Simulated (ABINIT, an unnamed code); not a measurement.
# BaF2 (Frankdicksonite): modes at Γ and the response to a field, part 2 of 2

Aim: the zone-centre modes of BaF2 (Frankdicksonite).

ABINIT 10.8.3; DFT LDA, scalar-relativistic, plane waves, PseudoDojo norm-conserving pseudopotentials.

So far. Step 2 (Relaxing the cell and atoms): The volume changes by +1.1 % from the cell with which this run began. Step 3 (Self-consistent run for the response): The cell stands at -2.2 GPa: the relaxation ran with a smoothed and higher cutoff and on another k mesh.

## (6) Cross-check with the unnamed code

The same cell goes through another code at the same cutoff. The files are of one family, but the unnamed code's library holds files of its own making for some heavy elements, so those for Ba may differ. Its k mesh is centred on Γ.

This step: DFT LDA, scalar-relativistic, plane waves, norm-conserving pseudopotentials of its library (PseudoDojo's, some remade) (unnamed code).

input.yaml reads:

```yaml
crystal:
  lattice:
    - [0.0, 3.0300077287, 3.0300077287]
    - [3.0300077287, 0.0, 3.0300077287]
    - [3.0300077287, 3.0300077287, 0.0]
  atoms:
    - { symbol: Ba, position: [0.0, 0.0, 0.0] }
    - { symbol: F, position: [0.25, 0.25, 0.25] }
    - { symbol: F, position: [0.75, 0.75, 0.75] }
kpoints:
  mp_grid: { grid: [6, 6, 6] }
hamiltonian:
  xc: lda
  pseudopotentials: { kind: nc, accuracy: standard }
scf:
  occupations: { method: fixed }
output:
  eigenvalues: true
basis:
  ecutwfc: 925.187
phonons:
  method: dfpt
  dielectric: true
  rigid_motions: translations
```

Launch:

```
$ dft run input.yaml --threads 4 --pin off --max-ram 8192MiB --backend cpu --events-out ev --progress --plain --runs-dir out
```

Log:

```text
Warning: basis.ecutwfc = 925.187 eV is below the records' recommended 1142.878222 eV, and the density's cutoff is lower with it unless basis.ecutrho_ratio is high enough to keep the records' density cutoff: compare with a run at a higher cutoff
Engine: dft, x86_64-unknown-linux-gnu
Pseudopotentials: kind: nc
Pseudopotential: Ba, nc, valence charge 10, recommended cutoff 770 eV (normal), Ba.nc.paw (PseudoDojo's, or run here from an input of PseudoDojo's; its table is named by hamiltonian.pseudopotentials.accuracy)
Pseudopotential: F, nc, valence charge 7, recommended cutoff 1142.878222 eV (normal), F.nc.paw (PseudoDojo's, or run here from an input of PseudoDojo's; its table is named by hamiltonian.pseudopotentials.accuracy)
Functional definition: SPW92
  exchange = slater_x
  correlation = pw_c
Crystal: 3 atoms, lattice volume = 55.637 Å³
Basis set: ecut = 925.187 eV, 3527 PW (Γ), exchange–correlation on 90×90×90 points (8 copies of the dense FFT grid, shifted against one another)
Bands: 16, of which v1, the nominal top of the filled ones, is band 12 counted from 1 (11 counted from 0)
Symmetry: 48 space group operations
k-points: 46 of 216 (irreducible under 4 space group operations, time reversal used)
Non-local potential: Ba, projectors of the file, l = 0: 2, l = 1: 2, l = 2: 2, l = 3: 2
Non-local potential: F, projectors of the file, l = 0: 2, l = 1: 2, l = 2: 1
Initial density: superposition of atomic densities (chi_scale 0.1, normalization cell, long waves kept (reshape's long-wave potential 0.00 eV rms))
Initial wavefunctions: pseudopotential atomic-orbital guess
Functional: x = slater, c = lda
SCF iter   1: F=—  HF=-2111.815855 eV  |F-HF|=—  |Δ(HF+E_count)|=         —  Δρ=1.45e-1  dr2=1.03e1  ethr=3.10e-3  ⟨swp⟩=8.7  Hψ=5294  notcnv=0  defer=63
preconditioner: auto → none  [insulator: Δε(μ)=4.814 eV  Ē_g=13.964 eV  n_scr=14 (ndim 8)  ℏωp=23.4 eV  f_vac=0.000  ε∞_Penn≈3.8]
SCF iter   2: F=—  HF=-2109.766557 eV  |F-HF|=—  |Δ(HF+E_count)|=    2.05e0  Δρ=9.76e-2  dr2=3.51e0  ethr=3.10e-3  ⟨swp⟩=5.6  Hψ=2677  notcnv=0  defer=69
SCF iter   3: F=—  HF=-2108.737263 eV  |F-HF|=—  |Δ(HF+E_count)|=    1.03e0  Δρ=1.15e-2  dr2=1.08e-1  ethr=3.10e-3  ⟨swp⟩=2.9  Hψ=1594  notcnv=0  defer=67
SCF iter   4: F=—  HF=-2108.714175 eV  |F-HF|=—  |Δ(HF+E_count)|=   2.31e-2  Δρ=5.75e-3  dr2=1.32e-2  ethr=4.52e-4  ⟨swp⟩=3.8  Hψ=1777  notcnv=0  defer=76
SCF iter   5: F=—  HF=-2108.711538 eV  |F-HF|=—  |Δ(HF+E_count)|=   2.64e-3  Δρ=1.05e-3  dr2=3.74e-4  ethr=5.50e-5  ⟨swp⟩=3.2  Hψ=1269  notcnv=0  defer=83
SCF iter   6: F=—  HF=-2108.711472 eV  |F-HF|=—  |Δ(HF+E_count)|=   6.56e-5  Δρ=8.73e-5  dr2=1.77e-6  ethr=1.56e-6  ⟨swp⟩=2.1  Hψ=1335  notcnv=0  defer=82
SCF iter   7: F=—  HF=-2108.711537 eV  |F-HF|=—  |Δ(HF+E_count)|=   6.51e-5  Δρ=5.12e-5  dr2=1.11e-6  ethr=7.38e-9  ⟨swp⟩=3.1  Hψ=1564  notcnv=0  defer=78
SCF iter   8: F=—  HF=-2108.711537 eV  |F-HF|=—  |Δ(HF+E_count)|=   2.62e-7  Δρ=1.74e-5  dr2=1.32e-7  ethr=4.62e-9  ⟨swp⟩=2.1  Hψ=1025  notcnv=0  defer=78
SCF iter   9: F=—  HF=-2108.711537 eV  |F-HF|=—  |Δ(HF+E_count)|=   3.79e-8  Δρ=3.58e-6  dr2=5.42e-9  ethr=5.51e-10  ⟨swp⟩=2.0  Hψ=1007  notcnv=0  defer=78
SCF iter  10: F=-2108.711537 eV  HF=-2108.711537 eV  |F-HF|=4.37e-11  |Δ(HF+E_count)|=   1.36e-9  Δρ=4.22e-7  dr2=5.24e-11  ethr=1.00e-12  ⟨swp⟩=18.8  Hψ=10174  notcnv=0
SCF 1 converged in 10 iterations: F = -2108.711537 eV  dr2 = 5.24e-11
NSCF: frozen V_eff on 2 k-points
DFPT response loops at Γ: preconditioner auto → none (the input reference at scf.mixing.eps_inf says where Resta's filter doesn't serve); β = 0.50; Broyden in place of MSR1
SCF converged after 10 iterations
Free energy (F): -2108.711537 eV
Harris-Foulkes:  -2108.711537 eV  (|F-HF|=4.37e-11)
Internal energy: -2108.711537 eV  (E = F + TS)
E sigma→0 (E₀):  -2108.711537 eV
Fermi energy:    3.387133 eV
--- Per-component energies (eV) ---
  E_band       = -91.932210
  E_kinetic    = 1059.210746
  E_local      = -1730.062359  (includes V_loc(G=0)·N_el)
  E_nonlocal   = -39.022682
  E_hartree    = 548.686693
  E_xc         = -475.320072
  E_vxc        = -479.431022  (∫ρ·V_xc dr)
  E_ewald      = -1472.203862
  E_smearing   = -0.000000  (= −TS)
  E_closure    = -0.000000  (closes the sum)
  Σ components = -2108.711537   (vs F -2108.711537, Δ=0.00e0)
--- Band table (eV; the first three rows and the last of 46) ---
  k-point 0: bands = [... 8 lower, 1.6705, 3.2693, 3.2693, 3.2693, 10.1802, 12.8715, 12.8715, 15.3950]
  k-point 1: bands = [... 8 lower, 2.0093, 3.0728, 3.2420, 3.2420, 10.8127, 12.8391, 12.8391, 15.0158]
  k-point 2: bands = [... 8 lower, 2.6540, 2.8069, 3.2240, 3.2240, 11.9311, 12.8369, 12.8369, 14.0330]
  k-point 45: bands = [... 8 lower, 2.6445, 3.0392, 3.1496, 3.2717, 11.0800, 13.3197, 13.5440, 13.9122]
--- Phonons (Γ-DFPT): 2 representative perturbations + reference, on 46 of 216 k-points (Σ response iterations 6) ---
  k mesh reduced under 4 symmetry operations, with k and −k counted as one. Each operation leaves every solved perturbation unchanged. A smaller set is not considered because the run solves the response to a homogeneous field
  ASR residual: 1.110e-3 → 0.000e0 eV/Å²; symmetrization residual: 2.784e-6 eV/Å²
  ASR residual per site (eV/Å²): 1.80e-5 1.11e-3 1.11e-3
  Γ frequencies (cm⁻¹): 0.00 0.00 0.00 194.61 194.61 194.61 252.23 252.23 252.23
  ε∞ (high-frequency dielectric tensor):
        2.455511    -0.000000    -0.000000
        0.000000     2.455511     0.000000
       -0.000000    -0.000000     2.455511
  ε⁰ (static dielectric tensor: ions relaxed, cell fixed):
        7.897425    -0.000000    -0.000000
       -0.000000     7.897425    -0.000000
       -0.000000    -0.000000     7.897425
  ε⁰ − ε∞ (ionic part):
        5.441915    -0.000000    -0.000000
       -0.000000     5.441915    -0.000000
       -0.000000    -0.000000     5.441915
  softest optical mode at Γ: 194.61 cm⁻¹; the repairs (sum rule, projections) moved no ω² at Γ by more than (4.03 cm⁻¹)²
  Born effective charges Z* (e; rows j = field, columns β = displacement):
    site 0:
         2.63355    0.00000    0.00000
         0.00000    2.63355    0.00000
         0.00000   -0.00000    2.63355
    site 1:
        -1.31677   -0.00000    0.00000
        -0.00000   -1.31677   -0.00000
         0.00000    0.00000   -1.31677
    site 2:
        -1.31677   -0.00000   -0.00000
        -0.00000   -1.31677   -0.00000
         0.00000    0.00000   -1.31677
  Z* charge neutrality: 2.957e-5 e pre-enforcement
  k-mesh period / interband length: 25.7 Å / 0.94 Å = 27.28 at k = (0.0000, 0.0000, 0.0000), direct gap 6.911 eV — 14 or more, which is no proof of convergence
  optical modes at Γ without the LO–TO term, one row a degenerate level:
      ω (cm⁻¹)  modes    IR ((D/Å)²/amu)
        194.61      3            16.1289
        252.23      3             0.0000
  optical modes at Γ + LO–TO along q̂ = [1.0000, 0.0000, 0.0000]:
      ω (cm⁻¹)  modes    IR ((D/Å)²/amu)
        194.61      2            10.7526
        252.23      3             0.0000
        349.01      1             5.3763
  optical modes at Γ + LO–TO along q̂ = [0.0000, 1.0000, 0.0000]:
      ω (cm⁻¹)  modes    IR ((D/Å)²/amu)
        194.61      2            10.7526
        252.23      3             0.0000
        349.01      1             5.3763
  optical modes at Γ + LO–TO along q̂ = [0.0000, 0.0000, 1.0000]:
      ω (cm⁻¹)  modes    IR ((D/Å)²/amu)
        194.61      2            10.7526
        252.23      3             0.0000
        349.01      1             5.3763
```

The job ended after 15 s (4 threads of Intel Xeon at 2.70GHz, shared host; peak memory 0.84 GiB).

Read from the output:

| Property | Result |
| --- | --- |
| gap on the k-mesh | 6.793 eV |
| sum-rule residual before enforcement | 0.001110 eV/Å² |
| miss of the charge sum rule | 2.96e-5 e |
| highest optical zone-centre mode (no LO-TO term) | 252.2 cm⁻¹ |
| lowest optical zone-centre mode | 194.6 cm⁻¹ |
| mean high-frequency dielectric constant | 2.455 |
| largest Born charge in size (third of the trace) | 2.634 e |
| mean static dielectric constant | 7.897 |
| highest mode moved by the LO-TO term | 349.0 cm⁻¹ |

No LO-TO term; unit eigenvectors of the mass-weighted matrix. The modes at Γ (shares of kinetic energy by element, %):

| mode | frequency (cm⁻¹) | symmetry | Ba % | F % |
| --- | --- | --- | --- | --- |
| 1 | 0.0 | T1u | 78 | 22 |
| 2 | 0.0 | T1u | 78 | 22 |
| 3 | 0.0 | T1u | 78 | 22 |
| 4 | 194.6 | T1u | 22 | 78 |
| 5 | 194.6 | T1u | 22 | 78 |
| 6 | 194.6 | T1u | 22 | 78 |
| 7 | 252.2 | T2g | 0 | 100 |
| 8 | 252.2 | T2g | 0 | 100 |
| 9 | 252.2 | T2g | 0 | 100 |

Displacements in mode 5 (194.6 cm⁻¹), the largest set to 1:
```
Ba1  0.00 -0.04 -0.28
F2   0.00  0.14  1.00
F3   0.00  0.14  1.00
```

Displacements in mode 7 (252.2 cm⁻¹), the largest set to 1:
```
Ba1  0.00  0.00  0.00
F2   0.04  0.31  1.00
F3  -0.04 -0.31 -1.00
```

Transverse modes. Lines of the infrared spectrum (strongest = 100):

| position (cm⁻¹) | label | IR intensity ((D/Å)²/amu), degenerate modes summed, relative |
| --- | --- | --- |
| 195 | T1u | 100 |
| 252 | T2g | 0.0 |

## (7) Outcome

- space group after relaxation: Fm-3m
- volume per atom: 18.5 Å³
- highest optical zone-centre mode (no LO-TO term) (first level): 252.2 cm⁻¹

What this shows: The base run prints -2.2 GPa, mostly the error of a finite basis; the relaxation, with a smoothed and higher cutoff, had brought the cell to rest. An error of this size shows a cutoff that is short for these files. These are harmonic frequencies at zero temperature: anharmonic shifts and linewidths and thermal expansion are left out. Spin-orbit coupling is left out, which can matter for the heavy elements here. The unnamed code warns that the cutoff lies 19 % under the one recommended for these files.

[Host names and launcher messages were left out of these logs when they were recorded.]

[Logs are printed without paths, hosts, clocks, repeated set-up lines and the standing remarks that a program may print on its own settings, such as how far it seeks lower states.]

[Hosts, paths, dates, database ids (printed as entryN), source tags and the programs' standing remarks are cut or masked in the printed files.]
